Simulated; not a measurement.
# Optical response of a layer of TiSeS (model structure), part 2 of 2

Wanted: the polarisability per area and the absorbance of a TiSeS (model structure) sheet. The structure is a model built here, which may or may not match a known phase.

DFT, PBE, plane-wave PAW, default files, scalar-relativistic, independent-particle optical response without local fields.

So far: Set-up; Relaxation.

## (3) Ground state and bands

The self-consistent density comes first; it also tells whether there is a gap, which decides the occupations and the need for a Drude term.

This step: DFT, PBE, plane-wave PAW, default files, scalar-relativistic, ground state.

The input, input.yaml:

```yaml
crystal:
  lattice:
    - [3.4206877955, 8.5e-09, 0.0]
    - [5.1310316858, 2.9624025421, 0.0]
    - [0.0, 0.0, 30.0407596983]
  atoms:
    - { symbol: Se, position: [0.0, 0.3333333333, 0.3699058009] }
    - { symbol: Ti, position: [0.0, 0.0, 0.3131807234] }
    - { symbol: S, position: [0.0, 0.3333333333, 0.2661505809] }
  periodic: [true, true, false]
kpoints:
  mp_grid: { grid: [15, 15, 1] }
  band_path:
    path:
      - [0.0, 0.0, 0.0]
      - [0.0, -0.5, 0.0]
      - [0.33333333, 0.0, 0.0]
      - [0.0, 0.0, 0.0]
    npoints: 20
scf:
  occupations: { method: fermi_dirac, width: 0.05 }
  n_extra_bands: 7
hamiltonian:
  xc: pbe
  pseudopotentials: { kind: paw }
output:
  forces: true
  stress: true
  populations: true
  write_bands: true
  write_density: true
  write_potential: true
  elf: true
  volumetric_format: npy
```

The run is started by

```
dft run input.yaml --threads 4 --pin off --max-ram 8192MiB --backend cpu --events-out ev --progress --plain --runs-dir out
```

Numbers of over 12 decimals in the logs are rounded to 6 here.

Log:

```text
[...]
Crystal: 3 atoms, lattice volume = 304.417 Å³
Basis set: ecut = 420 eV, 5921 PW (Γ), exchange–correlation on 48×80×432 points (8 copies of the dense FFT grid, shifted against one another)
Bands: 24, of which v1, the nominal top of the filled ones, is band 17 counted from 1 (16 counted from 0)
Symmetry: 6 space group operations
[...]
k-points: 27 of 225 (time reversal used)
[...]
SCF iter   1: F=—  HF=-8874.114803 eV  |F-HF|=—  |Δ(HF+E_count)|=         —  Δρ=3.89e-3  dr2=4.71e-1  ethr=1.77e-3  ⟨swp⟩=12.7  Hψ=4615  notcnv=0  defer=17
[...]
SCF iter   9: F=-8874.079655 eV  HF=-8874.079655 eV  |F-HF|=3.79e-8  |Δ(HF+E_count)|=   1.56e-7  Δρ=2.25e-6  dr2=1.34e-8  ethr=2.94e-10  ⟨swp⟩=26.1  Hψ=6368  notcnv=0
SCF 1 converged in 9 iterations: F = -8874.079655 eV  dr2 = 1.34e-8
[...]
NSCF: frozen V_eff on 61 k-points
WARN: The input density's exchange-correlation potential varies sharply where the density is thin. Do not read a vacuum level from v_tot or v_xc, or from such a field of the output density. On a cell that repeats whose density bears no net charge and no dipole along the vacuum's axis use v_es (v_loc + v_h of the components); under efield.dipole_correction with no amplitude use v_es + v_field, which holds any external [...]
SCF converged after 9 iterations
Free energy (F): -8874.079655 eV
[...]
Internal energy: -8874.079377 eV  (E = F + TS)
E sigma→0 (E₀):  -8874.079516 eV
Entropy (-TS):   -0.000278 eV (-0.093 meV/atom)
Fermi energy:    -6.002912 eV
[...]
--- Forces (eV/Å), atoms counted from 1 ---
  atom   1  Se     0.00000000     0.00000000    -0.01456232
  atom   2  Ti     0.00000000     0.00000000     0.01781009
  atom   3  S      0.00000000     0.00000000    -0.00328991
  max |Σ_I F_I| component: 4.21e-5 eV/Å
--- 2D stress c σ (N/m, compression-positive) ---
       -0.031082      -0.000000      -0.000000
       -0.000000      -0.031082       0.000000
        0.000000       0.000000       0.000000
  P = ½ c Tr σ = -0.0311 N/m
--- Band table (eV; the first three rows and the last of 27) ---
  k-point 0: bands = [... 13 lower, -7.8007, -6.9990, -6.2631, -6.2631, -4.6370, -3.1968, -3.1968, -2.9713, ... 3 higher]
  k-point 1: bands = [... 13 lower, -7.7912, -7.0237, -6.3395, -6.3238, -4.6875, -3.3211, -3.1284, -3.0947, ... 3 higher]
  k-point 2: bands = [... 13 lower, -7.7748, -7.2138, -6.5090, -6.4657, -4.8575, -3.5721, -3.2296, -3.2193, ... 3 higher]
  k-point 26: bands = [... 13 lower, -9.3131, -8.8921, -8.3938, -6.8879, -5.1492, -4.2048, -3.1044, -2.9095, ... 3 higher]
  the weakly bound empty levels are not read free of the cell's end (no_gap_told)
--- Löwdin populations: 3 sites ---
  site symbol       q [e]
     0     Se     16.2595
     1     Ti     11.2488
     2      S      6.3243
  spilling = 0.004923 (of n_electrons = 34.000000)
```

It took 9.3 s on 4 threads of Intel Xeon Platinum 8375C at 2.90GHz (Ice Lake), shared host; peak memory 0.82 GiB; 36 s of CPU time.

Read-outs, printed or worked out from the files:

| Item | Value |
| --- | --- |
| free energy | -8874.0797 eV |
| Fermi energy | -6.003 eV |
| gap by band count | 0.5703 eV |
| electrons | 34 |
| symmetry operations | 6 |
| gap on the path | 0.5703 eV |
| least direct gap on the path | 0.9450 eV |

There is a gap, 0.57 eV on the path, so no carriers' term is needed. The cell is left with forces up to 0.02 eV/Å after its relaxation.

Electronic bands along the path, in eV, zero at the Fermi level; v1 is the highest filled band, c1 the lowest empty one:

| point | v4 | v3 | v2 | v1 | c1 | c2 | c3 | c4 |
| --- | --- | --- | --- | --- | --- | --- | --- | --- |
| Γ | -1.80 | -1.00 | -0.26 | -0.26 | 1.37 | 2.81 | 2.81 | 3.03 |
| halfway | -2.16 | -1.82 | -0.71 | -0.66 | 0.64 | 2.31 | 2.41 | 2.87 |
| M | -3.06 | -2.11 | -0.80 | -0.62 | 0.33 | 2.07 | 2.38 | 3.48 |
| halfway | -3.01 | -2.42 | -1.75 | -0.82 | 0.63 | 2.04 | 2.55 | 3.29 |
| K | -3.31 | -2.89 | -2.39 | -0.89 | 0.85 | 1.80 | 2.90 | 3.09 |
| halfway | -2.42 | -2.06 | -1.17 | -0.51 | 0.56 | 2.17 | 2.36 | 2.78 |
| Γ | -1.80 | -1.00 | -0.26 | -0.26 | 1.37 | 2.81 | 2.81 | 3.03 |

Electrostatic potential energy in the cb plane at fractional x = 1.000, with atoms of Se and Ti and S within 0.2 Å of it. With pseudopotentials it is smooth inside the atoms' cores, unlike the true potential.

Ten even steps from '0' (-36 eV) to '9' (0 eV), each cell a mean:
```
99999999999999999999872000168999999999999999
99999999999999999999985101478999999999999999
99999999999999999999987656789999999999999999
99999999999999999999998888899999999999999999
99999999999999999999999888999999999999999999
99999999999999999999999988999999999999999999
99999999999999999999999888999999999999999999
99999999999999999998788888887778999999999999
99999999999999999974126888853336999999999999
99999999999999999840001788635544899999999999
99999999999999999830001688636653799999999999
99999999999999999850002788734544899999999999
99999999999999999985336777753347999999999999
99999999999999999998876423677789999999999999
99999999999999999999873000278999999999999999
99999999999999999999871000058999999999999999
```
Atoms in or near the plane, at fractional coordinates: Se at (0.37, 0.33), Ti at (0.31, 0.00), S at (0.27, 0.33).

Valence density in the cb plane at fractional x = 1.000, with atoms of Se and Ti and S within 0.2 Å of it. It is the smooth field of the valence electrons, not physical close to the nuclei.

Ten steps, logarithmic in the rise over the least value, from '0' (0 e/Å³) to '9' (29 e/Å³), each cell a mean:
```
00000000000000000146762100000000000000000000
00000000000000000124531000000000000000000000
00000000000000000011110000000000000000000000
00000000000000000000000000000000000000000000
00000000000000000000000000000000000000000000
00000000000000000000000000000000000000000000
00000000000000000000000000000000000000000000
00000000000000111110001111100000000000000000
00000000000001223221112344210000000000000000
00000000000001332321112588521000000000000000
00000000000002321321112699621000000000000000
00000000000001233321112577421000000000000000
00000000000001223221112233210000000000000000
00000000000000111223321111100000000000000000
00000000000000000146652110000000000000000000
00000000000000000157763100000000000000000000
```
Atoms in or near the plane, at fractional coordinates: Se at (0.37, 0.33), Ti at (0.31, 0.00), S at (0.27, 0.33).

## (4) Spectrum

The spectrum is a sum over vertical transitions between filled and empty bands at the fixed density, so many empty bands are needed.

This step: DFT, PBE, plane-wave PAW, default files, scalar-relativistic, independent-particle optical response without local fields.

input.yaml, the sections that differ from step 3:

```yaml
kpoints:
  mp_grid: { grid: [15, 15, 1] }
scf:
  occupations: { method: fixed }
output:
  optics:
    e_range: [0, 12]
    de: 0.05
    sigma: 0.1
    nscf_kmesh: { grid: [27, 27, 1] }
    bands: { spectra_wanted_up_to: 12 }
# crystal, hamiltonian: as in step 3
```

Log:

```text
[...]
Crystal: 3 atoms, lattice volume = 304.417 Å³
Basis set: ecut = 420 eV, 5921 PW (Γ)
Bands: 21, of which v1, the nominal top of the filled ones, is band 17 counted from 1 (16 counted from 0)
Symmetry: 6 space group operations
[...]
k-points: 27 of 225 (time reversal used)
[...]
SCF iter   1: F=—  HF=-8874.116043 eV  |F-HF|=—  |Δ(HF+E_count)|=         —  Δρ=3.91e-3  dr2=4.74e-1  ethr=1.77e-3  ⟨swp⟩=6.4  Hψ=2792  notcnv=0  defer=42
[...]
SCF iter  14: F=-8874.079645 eV  HF=-8874.079645 eV  |F-HF|=4.37e-11  |Δ(HF+E_count)|=  2.36e-11  Δρ=3.34e-8  dr2=8.07e-12  ethr=1.00e-12  ⟨swp⟩=1.7  Hψ=1355  notcnv=0
SCF 1 converged in 14 iterations: F = -8874.079645 eV  dr2 = 8.07e-12
[...]
output.optics: what the bands over the 51 summed would add to eps1, eps2 and the energy-loss function is held between a lower and an upper bound (7 Lanczos steps). eps1, eps2 and their loss function (loss_summed_bands) are given on every row as the summed bands alone make them. Along an axis, on a row where the two bounds hold the loss function to about 1 % of the greater of itself and 0.5 % of |1/eps|, its cell (loss_completed) is given, with the completed eps1 and eps2 that it is formed of (a cell that is left empty reads nan in the table and null in the record). The two bounds hold it so along every axis on all 241 rows up to 12.000 eV. [rest of the remark cut]
SCF converged after 14 iterations
Free energy (F): -8874.079645 eV
[...]
Internal energy: -8874.079645 eV  (E = F + TS)
E sigma→0 (E₀):  -8874.079645 eV
Fermi energy:    -6.262922 eV
[...]
--- Band table (eV; the first three rows and the last of 27) ---
  k-point 0: bands = [... 13 lower, -7.8007, -6.9989, -6.2629, -6.2629, -4.6369, -3.1967, -3.1967, -2.9712]
  k-point 1: bands = [... 13 lower, -7.7912, -7.0235, -6.3393, -6.3237, -4.6874, -3.3210, -3.1283, -3.0946]
  k-point 2: bands = [... 13 lower, -7.7748, -7.2137, -6.5088, -6.4655, -4.8574, -3.5720, -3.2295, -3.2192]
  k-point 26: bands = [... 13 lower, -9.3128, -8.8920, -8.3937, -6.8878, -5.1492, -4.2048, -3.1043, -2.9094]
```

Elapsed: 56 s, on 4 threads; peak memory 1.9 GiB; 3.6 min of CPU time.

This step gave:

- static polarisability along x: 8.281 Å
- onset (0.5 % absorbance, or the direct gap if higher): 0.9456 eV
- strongest absorbance peak: 3.633 eV
- peak absorbance: 18.24 %
- least direct gap on the mesh: 0.9456 eV
- bands summed: 51
- spectra valid up to: 15.94 eV
- program's estimate of the k-sum error in Im epsilon: 0.86 %
- electrons in the f-sum: 17.62

The absorbance of the free sheet, E ∥ x or y has structure finer than the step of the table below, so its rows give means over 0.25 eV, whole bins alone (the curve runs from 0 to 12 eV). Peaks (eV: height): 1.050: 9.44, 3.000: 17.7, 3.650: 18.2, 4.500: 15.3, 5.500: 14.7, 9.150: 16.4, 11.650: 11.9.

Table of absorbance of the free sheet, E ∥ x or y by photon energy; means over each step:

| photon energy (eV) | absorbance of the free sheet, E ∥ x or y (%) |
| --- | --- |
| 0.50 | 0 |
| 0.75 | 0.498 |
| 1.00 | 7.49 |
| 1.25 | 5.79 |
| 1.50 | 3.57 |
| 1.75 | 2.55 |
| 2.00 | 0.640 |
| 2.25 | 0.774 |
| 2.50 | 3.04 |
| 2.75 | 11.1 |
| 3.00 | 16.6 |
| 3.25 | 13.5 |
| 3.50 | 15.2 |
| 3.75 | 16.7 |
| 4.00 | 14.9 |
| 4.25 | 12.8 |
| 4.50 | 13.9 |
| 4.75 | 8.84 |
| 5.00 | 9.31 |
| 5.25 | 10.5 |
| 5.50 | 13.6 |
| 5.75 | 7.96 |
| 6.00 | 4.38 |
| 6.25 | 3.46 |
| 6.50 | 2.87 |
| 6.75 | 3.63 |
| 7.00 | 4.47 |
| 7.25 | 4.51 |
| 7.50 | 3.01 |
| 7.75 | 2.51 |
| 8.00 | 6.78 |
| 8.25 | 9.70 |
| 8.50 | 9.57 |
| 8.75 | 9.56 |
| 9.00 | 14.0 |
| 9.25 | 15.0 |
| 9.50 | 13.6 |
| 9.75 | 13.9 |
| 10.00 | 14.3 |
| 10.25 | 12.0 |
| 10.50 | 9.90 |
| 10.75 | 10.6 |
| 11.00 | 10.5 |
| 11.25 | 10.2 |
| 11.50 | 10.8 |
| 11.75 | 11.2 |

The Im polarisability per area, E ∥ x or y has structure finer than the step of the table below, so its rows give means over 0.5 eV, whole bins alone (the curve runs from 0 to 12 eV). Peaks (eV: height): 1.00: 15.8, 3.00: 11.4, 3.60: 9.70, 5.50: 4.97, 9.15: 3.39.

Im polarisability per area, E ∥ x or y against photon energy; means over each step:

| photon energy (eV) | Im polarisability per area, E ∥ x or y (Å) |
| --- | --- |
| 0.5 | 0.00631 |
| 1.0 | 9.26 |
| 1.5 | 4.22 |
| 2.0 | 0.741 |
| 2.5 | 2.66 |
| 3.0 | 9.53 |
| 3.5 | 8.03 |
| 4.0 | 6.84 |
| 4.5 | 5.06 |
| 5.0 | 3.21 |
| 5.5 | 3.94 |
| 6.0 | 1.28 |
| 6.5 | 0.753 |
| 7.0 | 1.01 |
| 7.5 | 0.696 |
| 8.0 | 1.38 |
| 8.5 | 1.95 |
| 9.0 | 2.74 |
| 9.5 | 2.64 |
| 10.0 | 2.57 |
| 10.5 | 1.74 |
| 11.0 | 1.69 |
| 11.5 | 1.66 |

Re polarisability per area, E ∥ x or y against photon energy:

| photon energy (eV) | Re polarisability per area, E ∥ x or y (Å) |
| --- | --- |
| 0.0 | 8.28 |
| 0.5 | 9.40 |
| 1.0 | 11.7 |
| 1.5 | 1.97 |
| 2.0 | 3.80 |
| 2.5 | 8.61 |
| 3.0 | 4.96 |
| 3.5 | 3.55 |
| 4.0 | -1.77 |
| 4.5 | -2.31 |
| 5.0 | -0.868 |
| 5.5 | -1.79 |
| 6.0 | -1.97 |
| 6.5 | -0.788 |
| 7.0 | -0.203 |
| 7.5 | -0.163 |
| 8.0 | 1.65 |
| 8.5 | 0.541 |
| 9.0 | 1.04 |
| 9.5 | -0.274 |
| 10.0 | -0.910 |
| 10.5 | -0.993 |
| 11.0 | -0.887 |
| 11.5 | -0.695 |
| 12.0 | -1.22 |

## (5) Static response with local fields

A static field by perturbation theory: the induced potential is included, and the Born charges come with it.

This step: DFT, PBE, plane-wave PAW, default files, scalar-relativistic, static field response by perturbation theory with local fields.

input.yaml: that of step 4 with these lines changed.

```diff
@@ -17,8 +17,2 @@
   pseudopotentials: { kind: paw }
-output:
-  optics:
-    e_range: [0, 12]
-    de: 0.05
-    sigma: 0.1
-    nscf_kmesh: { grid: [27, 27, 1] }
-    bands: { spectra_wanted_up_to: 12 }
+dielectric: {}
```

Log:

```text
[...]
Crystal: 3 atoms, lattice volume = 304.417 Å³
Basis set: ecut = 420 eV, 5921 PW (Γ), exchange–correlation on 80×80×432 points (8 copies of the dense FFT grid, shifted against one another)
Bands: 21, of which v1, the nominal top of the filled ones, is band 17 counted from 1 (16 counted from 0)
Symmetry: 6 space group operations
k-points: 64 of 225 (irreducible under 2 space group operations, time reversal used)
[...]
SCF iter   1: F=—  HF=-8874.115757 eV  |F-HF|=—  |Δ(HF+E_count)|=         —  Δρ=3.90e-3  dr2=4.72e-1  ethr=1.77e-3  ⟨swp⟩=6.4  Hψ=6664  notcnv=0  defer=98
[...]
SCF iter  12: F=-8874.079620 eV  HF=-8874.079620 eV  |F-HF|=4.18e-11  |Δ(HF+E_count)|=  3.13e-10  Δρ=3.53e-8  dr2=1.92e-11  ethr=1.00e-12  ⟨swp⟩=8.9  Hψ=5635  notcnv=0
SCF 1 converged in 12 iterations: F = -8874.079620 eV  dr2 = 1.92e-11
[...]
DFPT response loops at Γ: preconditioner auto → none (the input reference at scf.mixing.eps_inf says where Resta's filter doesn't serve); β = 0.50; Broyden in place of MSR1
── the response to a field inside a basis, on 16×16×1 k-points: an SCF that follows is theirs, and a resumed run solves both again ──
Bands: 18, of which v1, the nominal top of the filled ones, is band 17 counted from 1 (16 counted from 0)
k-points: 72 of 256 (irreducible under 2 space group operations, time reversal used)
[...]
Eigensolver: Dense (72 Hₖ)
SCF iter   1: F=—  HF=-8874.073429 eV  |F-HF|=—  |Δ(HF+E_count)|=         —  Δρ=5.56e-5  dr2=1.99e-6  ethr=1.00e-1
[...]
SCF iter   4: F=-8874.073432 eV  HF=-8874.073432 eV  |F-HF|=1.75e-8  |Δ(HF+E_count)|=   2.34e-7  Δρ=3.71e-6  dr2=2.82e-8  ethr=2.48e-9
SCF 1 converged in 4 iterations: F = -8874.073432 eV  dr2 = 2.82e-8
[...]
SCF converged after 12 iterations
Free energy (F): -8874.079620 eV
[...]
Internal energy: -8874.079620 eV  (E = F + TS)
E sigma→0 (E₀):  -8874.079620 eV
Fermi energy:    -6.262979 eV
[...]
--- Band table (eV; the first three rows and the last of 64) ---
  k-point 0: bands = [... 13 lower, -7.8007, -6.9989, -6.2630, -6.2630, -4.6370, -3.1967, -3.1967, -2.9713]
  k-point 1: bands = [... 13 lower, -7.7913, -7.0236, -6.3394, -6.3238, -4.6875, -3.3211, -3.1283, -3.0947]
  k-point 2: bands = [... 13 lower, -7.7749, -7.2137, -6.5089, -6.4656, -4.8575, -3.5721, -3.2296, -3.2192]
  k-point 63: bands = [... 13 lower, -9.1007, -8.3968, -7.7781, -6.7156, -5.4795, -3.7894, -3.6556, -2.9865]
--- Dielectric response (ions clamped): 3 representative field directions + reference, inside a basis on a mesh of 256 k-points (Σ response iterations 21) ---
  ε∞ (high-frequency dielectric tensor):
        4.299254     0.000000     0.000000
        0.000000     4.299254    -0.000000
        0.000000    -0.000000     1.175142
  α∞ (the layer's polarisability for a field applied outside it; Å, Gaussian; ε∞ is over the cell's 30.041 Å):
        7.887089     0.000000     0.000000
        0.000000     7.887089    -0.000000
        0.000000    -0.000000     0.418689
  Born effective charges Z* (e; rows j = field, columns β = displacement):
    site 0:
        -1.81484   -0.00000   -0.00000
        -0.00000   -1.81484    0.00000
        -0.00000    0.00000   -0.05650
    site 1:
         4.28003    0.00000    0.00000
         0.00000    4.28003   -0.00000
         0.00000   -0.00000    0.22534
    site 2:
        -2.46520    0.00000   -0.00000
        -0.00000   -2.46520    0.00000
        -0.00000    0.00000   -0.16884
  Z* charge neutrality: 1.212e-3 e pre-enforcement
  solved inside a basis spanned on kpoints, on 16×16×1 k-points, its susceptibility summed on 20×16×1: ε∞ is read to err by 1.8e-2, Z* by 3.1e-2 e (field_mesh: kpoints solves on kpoints); Z* is corrected for what the basis lacks
```

It took 88 s on 4 threads; peak memory 2.4 GiB; 5.5 min of CPU time.

Read-outs, printed or worked out from the files:

| Item | Value |
| --- | --- |
| static polarisability along x | 7.887 Å |

Polarisability per area with local fields (Å):

```
7.89 0.00 0.00
0.00 7.89 0.00
0.00 0.00 0.42
```

Diagonal elements. Born, by row:

| atom | Z*xx (e) | Z*yy (e) | Z*zz (e) |
| --- | --- | --- | --- |
| Se1 | -1.815 | -1.815 | -0.057 |
| Ti2 | 4.28 | 4.28 | 0.225 |
| S3 | -2.465 | -2.465 | -0.169 |

The principal values of the polarisability per area with local fields are 0.42, 7.89 and 7.89 Å.

## (6) Results

```yaml
gap_on_the_path: 0.570 eV
least_direct_gap_on_the_path: 0.945 eV
static_polarisability_along_x: 8.28 Å
onset_0p5_absorbance_or_the_direct_gap_if_higher: 0.946 eV
strongest_absorbance_peak: 3.63 eV
peak_absorbance: 18.2 %
static_polarisability_along_x_static_response_with_local_fields: 7.89 Å
```

At this level (PBE, independent particles) the TiSeS sheet has a static in-plane polarisability of 8.28 Å (7.89 Å with local fields) and absorbs 0.6 % of green light at normal incidence. The gap is indirect (0.57 eV), so absorption without phonons can begin only at the direct gap of 0.94 eV. Lines 0.1 eV wide carry a tail of absorption under the direct gap, past the threshold already at 0.81 eV. In the base run the highest peak of the absorbance is 18.2 % of normally incident light, at 3.63 eV (E ∥ x, up to 12 eV). With local fields and the functional's kernel the static response is 7.89 against 8.28 for independent particles (-5 %). In the base spectrum excitons and phonon-assisted transitions are missing, and so are local fields; PBE gaps are as a rule too small, which pulls the onset down and the polarisability up. In the base run ε includes the program's bounded estimate of what the bands above those summed add. In the base run the cell is 30.0 Å high, and the in-plane polarisability is (ε − 1) times that height over 4π; a run in another cell uses its own height. Besides steps told in other documents, this task had 1 step that ran out of time; those not told in a step above aren't shown.

[Logs are printed without paths, hosts, clocks, repeated set-up lines and the standing remarks that a program may print on its own settings, such as how far it seeks lower states.]

[Hosts, paths, dates, database ids (printed as entryN), source tags and the programs' standing remarks are cut or masked in the printed files.]
